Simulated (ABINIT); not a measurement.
# Quasiparticle gap of Ca2Ge (Fm-3m) in ABINIT

Wanted: ground state, empty states, screening and self-energy for Ca2Ge (Fm-3m).

Main program and level: ABINIT 10.8.3; LDA and many-body steps on it, plane waves.

This is a report of a sequence of runs, with most program output left out.

### Step 1. The structure

Symmetry: Fm-3m, No. 225, cubic system. The conventional cell has a = 7.187 Å, b = 7.187 Å, c = 7.187 Å, α = 90.00°, β = 90.00°, γ = 90.00°. Nearest to Ca lie 4 Ge at 3.11 Å. Ge has 8 Ca at 3.11 Å nearest. Farther neighbours are not listed.

The cell and positions are those that the Materials Project relaxed with its own functionals (PBE, PBE+U or r2SCAN), kept fixed.

### Step 2. Ground state

This step: ABINIT 10.8.3; DFT, LDA, plane waves, norm-conserving pseudopotentials.

The ground-state density comes first.

run.abi reads:

```
acell 3*1.0 Angstrom
rprim 
  -0.000000000000 3.593705330000 3.593705330000
  3.593705330000 -0.000000000000 3.593705330000
  3.593705330000 3.593705330000 -0.000000000000
ntypat 2
znucl 20 32
natom 3
typat 1 1 2
xred 
  0.750000000000 0.750000000000 0.750000000000
  0.250000000000 0.250000000000 0.250000000000
  0.000000000000 0.000000000000 0.000000000000
pp_dirpath "pseudos"
pseudos "Ca.upf, Ge.upf"
ecut 35
ngkpt 6 6 6
nshiftk 1
shiftk 0 0 0
kptopt 1
chksymbreak 0
nband 22
occopt 1
tolvrs 1e-10
nstep 60
prtwf 0
optforces 0
optstress 0
indata_prefix "in"
outdata_prefix "out"
tmpdata_prefix "tmp"
```

Command:

```bash
$ OMP_NUM_THREADS=1 mpirun -n 4 abinit run.abi > log
```

Wall time 58 s (4 MPI ranks of Arm Neoverse N1, shared host); peak memory 0.4 GiB.

Numbers from this step:

- total energy: -4534.8617 eV
- gap: 0.5483 eV
- k of the valence top: 0.5, 0.5, 0
- k of the conduction bottom: 0.5, 0.5, 0
- least direct gap: 0.5483 eV

The gap is direct, at (0.500, 0.500, 0.000).

### Step 3. Empty states on the mesh, 2×2×2 mesh, 59 bands

The sums over transitions need many empty states on a uniform mesh; this step solves for them.

run.abi, as its differences from that of step 2:

```diff
@@ -16,3 +16,3 @@
 ecut 35
-ngkpt 6 6 6
+ngkpt 2 2 2
 nshiftk 1
@@ -21,9 +21,10 @@
 chksymbreak 0
-nband 22
-occopt 1
-tolvrs 1e-10
+iscf -2
+irdden 1
+istwfk *1
+nband 59
+nbdbuf 4
+tolwfr 1e-09
 nstep 60
-prtwf 0
-optforces 0
-optstress 0
+prtvol 0
 indata_prefix "in"
```

Run time: 27 s. Hardware: 4 MPI ranks; peak memory 0.3 GiB; 1.8 min of CPU time.

This step gave:

```
gap                                                           : 0.5483 eV
k of the valence top                                          : 0.5, 0.5, 0
k of the conduction bottom                                    : 0.5, 0.5, 0
least direct gap                                              : 0.5483 eV
k points computed                                             : 3
lowest point of the top converged band, above the valence top : 23.17 eV
```

On this mesh the gap is 0.548 eV.

### Step 4. Screening, 2×2×2 mesh, 55 bands, screening to 87.1 eV

The RPA dielectric matrix is built and inverted for each q.

This step: RPA screening on LDA, plane waves, norm-conserving pseudopotentials.

run.abi, as its differences from that of step 3:

```diff
@@ -21,10 +21,11 @@
 chksymbreak 0
-iscf -2
-irdden 1
 istwfk *1
-nband 59
-nbdbuf 4
-tolwfr 1e-09
-nstep 60
-prtvol 0
+occopt 1
+irdwfk 1
+optdriver 3
+nband 55
+ecuteps 3.2
+inclvkb 2
+awtr 1
+symchi 1
 indata_prefix "in"
```

Wall time 8.5 s (4 MPI ranks); peak memory 0.67 GiB.

This step gave:

- ε∞ with local fields, on this mesh, along the program's q direction: 63.64
- the same without local fields: 84.38
- plasma frequency: 22.47 eV
- plane waves in the screening matrix: 169

Local fields lower ε∞ by 25 %. On a Γ-centred mesh this coarse the value itself is usually too large, while a short band sum pulls it down.

### Step 5. Self-energy, 2×2×2 mesh, 55 bands, screening to 87.1 eV

The self-energy is evaluated for the states that the input lists, and the levels follow from it, in one-shot runs by the linearised quasiparticle equation.

This step: G0W0 on LDA, plane waves, norm-conserving pseudopotentials.

run.abi, as its differences from that of step 4:

```diff
@@ -24,8 +24,17 @@
 irdwfk 1
-optdriver 3
+optdriver 4
 nband 55
+gwcalctyp 0
+ecutsigx 35
+symsigma 1
+nkptgw 2
+kptgw 
+  0.5000000000 0.5000000000 0.0000000000
+  0.0000000000 0.0000000000 0.0000000000
+bdgw 
+  16 19
+  15 20
 ecuteps 3.2
-inclvkb 2
-awtr 1
-symchi 1
+irdscr 1
+ppmodel 1
 indata_prefix "in"
```

Wall time 6.5 s (4 MPI ranks); peak memory 0.75 GiB; 26 s of CPU time.

This step gave:

| Property | Result |
| --- | --- |
| G0W0 gap on the points computed | 1.139 eV |
| starting gap on the mesh | 0.5483 eV |
| k of the valence top | 0.5, 0.5, 0 |
| k of the conduction bottom | 0.5, 0.5, 0 |
| Z at the valence top | 0.773 |
| Z at the conduction bottom | 0.785 |
| least direct G0W0 gap on the computed points | 1.139 eV |

The gap on the mesh goes from 0.55 eV to 1.14 eV, a correction of +0.59 eV.

Limits: finite bands, cutoff and mesh; exchange with frozen shells missing; no spin-orbit coupling; coarse k mesh. v1 is the top filled band, c1 the lowest empty one. The levels before and after the correction (eV, zero at the valence-band top of each column):

```csv
,conduction bottom,valence top
Kohn-Sham,0.55,0.00
G0W0,1.14,0.00
```

```csv
,level,energy (eV)
Kohn-Sham,(0.5 0.5 0) v2-v1,0.000
Kohn-Sham,(0.5 0.5 0) c1,0.548
Kohn-Sham,(0.5 0.5 0) c2,1.644
G0W0,(0.5 0.5 0) v2-v1,0.000
G0W0,(0.5 0.5 0) c1,1.139
G0W0,(0.5 0.5 0) c2,2.825
```

### Step 6. Where the time went

Times are wall times on 4 MPI ranks of Arm Neoverse N1, shared host, good to a factor of about two.

```csv
step,time,share,memory (GiB)
ground state,58 s,58 %,0.4
empty states on the mesh,27 s,27 %,0.3
screening,8.5 s,8 %,0.67
self-energy,6.5 s,7 %,0.75
```

### Step 7. Summary of results

```
LDA gap              : 0.55 eV, direct
G0W0 gap on the mesh : 1.14 eV
GW settings          : 2×2×2 mesh, 55 bands, screening to 87.1 eV, Godby-Needs plasmon pole
known limits         : not at the basis limit; exchange with frozen shells missing; mesh may overstate the screening; no spin-orbit coupling; coarse k mesh
```

What this shows: G0W0 moves the gap on the mesh from 0.55 eV to 1.14 eV (+0.59 eV), with Z of 0.77 and 0.79 at the edges. Local fields lower the RPA ε∞ on this mesh from 84.38 to 63.64; a Γ-centred mesh this coarse tends to raise both, most where the direct gap is narrow, while a short band sum lowers them. Only 2 of the mesh's irreducible points were corrected, so a valley elsewhere could overtake. The dearest step here is «ground state». Bands and cutoff are finite, so the gap is not at the basis limit. The miss can reach some tenths of an eV and take either sign; the mesh is an error of its own. In the G0W0 run levels were corrected at 2 k points alone, so a gap called «on the mesh» is the least over those, and an edge elsewhere would be missed. The 2×2×2 mesh is coarse for this cell, which bears on the long-range parts of exchange and screening. The norm-conserving file of at least one element keeps a d shell over frozen s and p shells of the same row. Exchange with those shells is missing from the self-energy, an error of 0.3 to 0.9 eV in cases checked, whose sign depends on which edge lies on those atoms. The RPA ε∞ on this mesh reaches over 25; with a narrow direct gap a coarse mesh can overstate it, and the correction is then too small. The many-body steps are scalar-relativistic: spin-orbit coupling is not in them.

[Paths, hosts, dates, memory and timing lines, banners, echoed tables and standing remarks are left out of the program output.]

[Logs are printed without paths, hosts, clocks, repeated set-up lines and the standing remarks that a program may print on its own settings, such as how far it seeks lower states.]

[Runs of the session that timed out or met a known fault of the program may be left out.]

[Hosts, paths, dates, database ids (printed as entryN), source tags and the programs' standing remarks are cut or masked in the printed files.]

[G0W0 gaps are taken among the corrected bands and points alone; a level outside them can change the order at an edge.]

[Where the unnamed code stands beside ABINIT at settings called matched, ABINIT's density can come from a denser mesh and the files from another edition; pairs whose starting gaps differed by over 0.03 eV were left out, so agreement reads better than it is.]
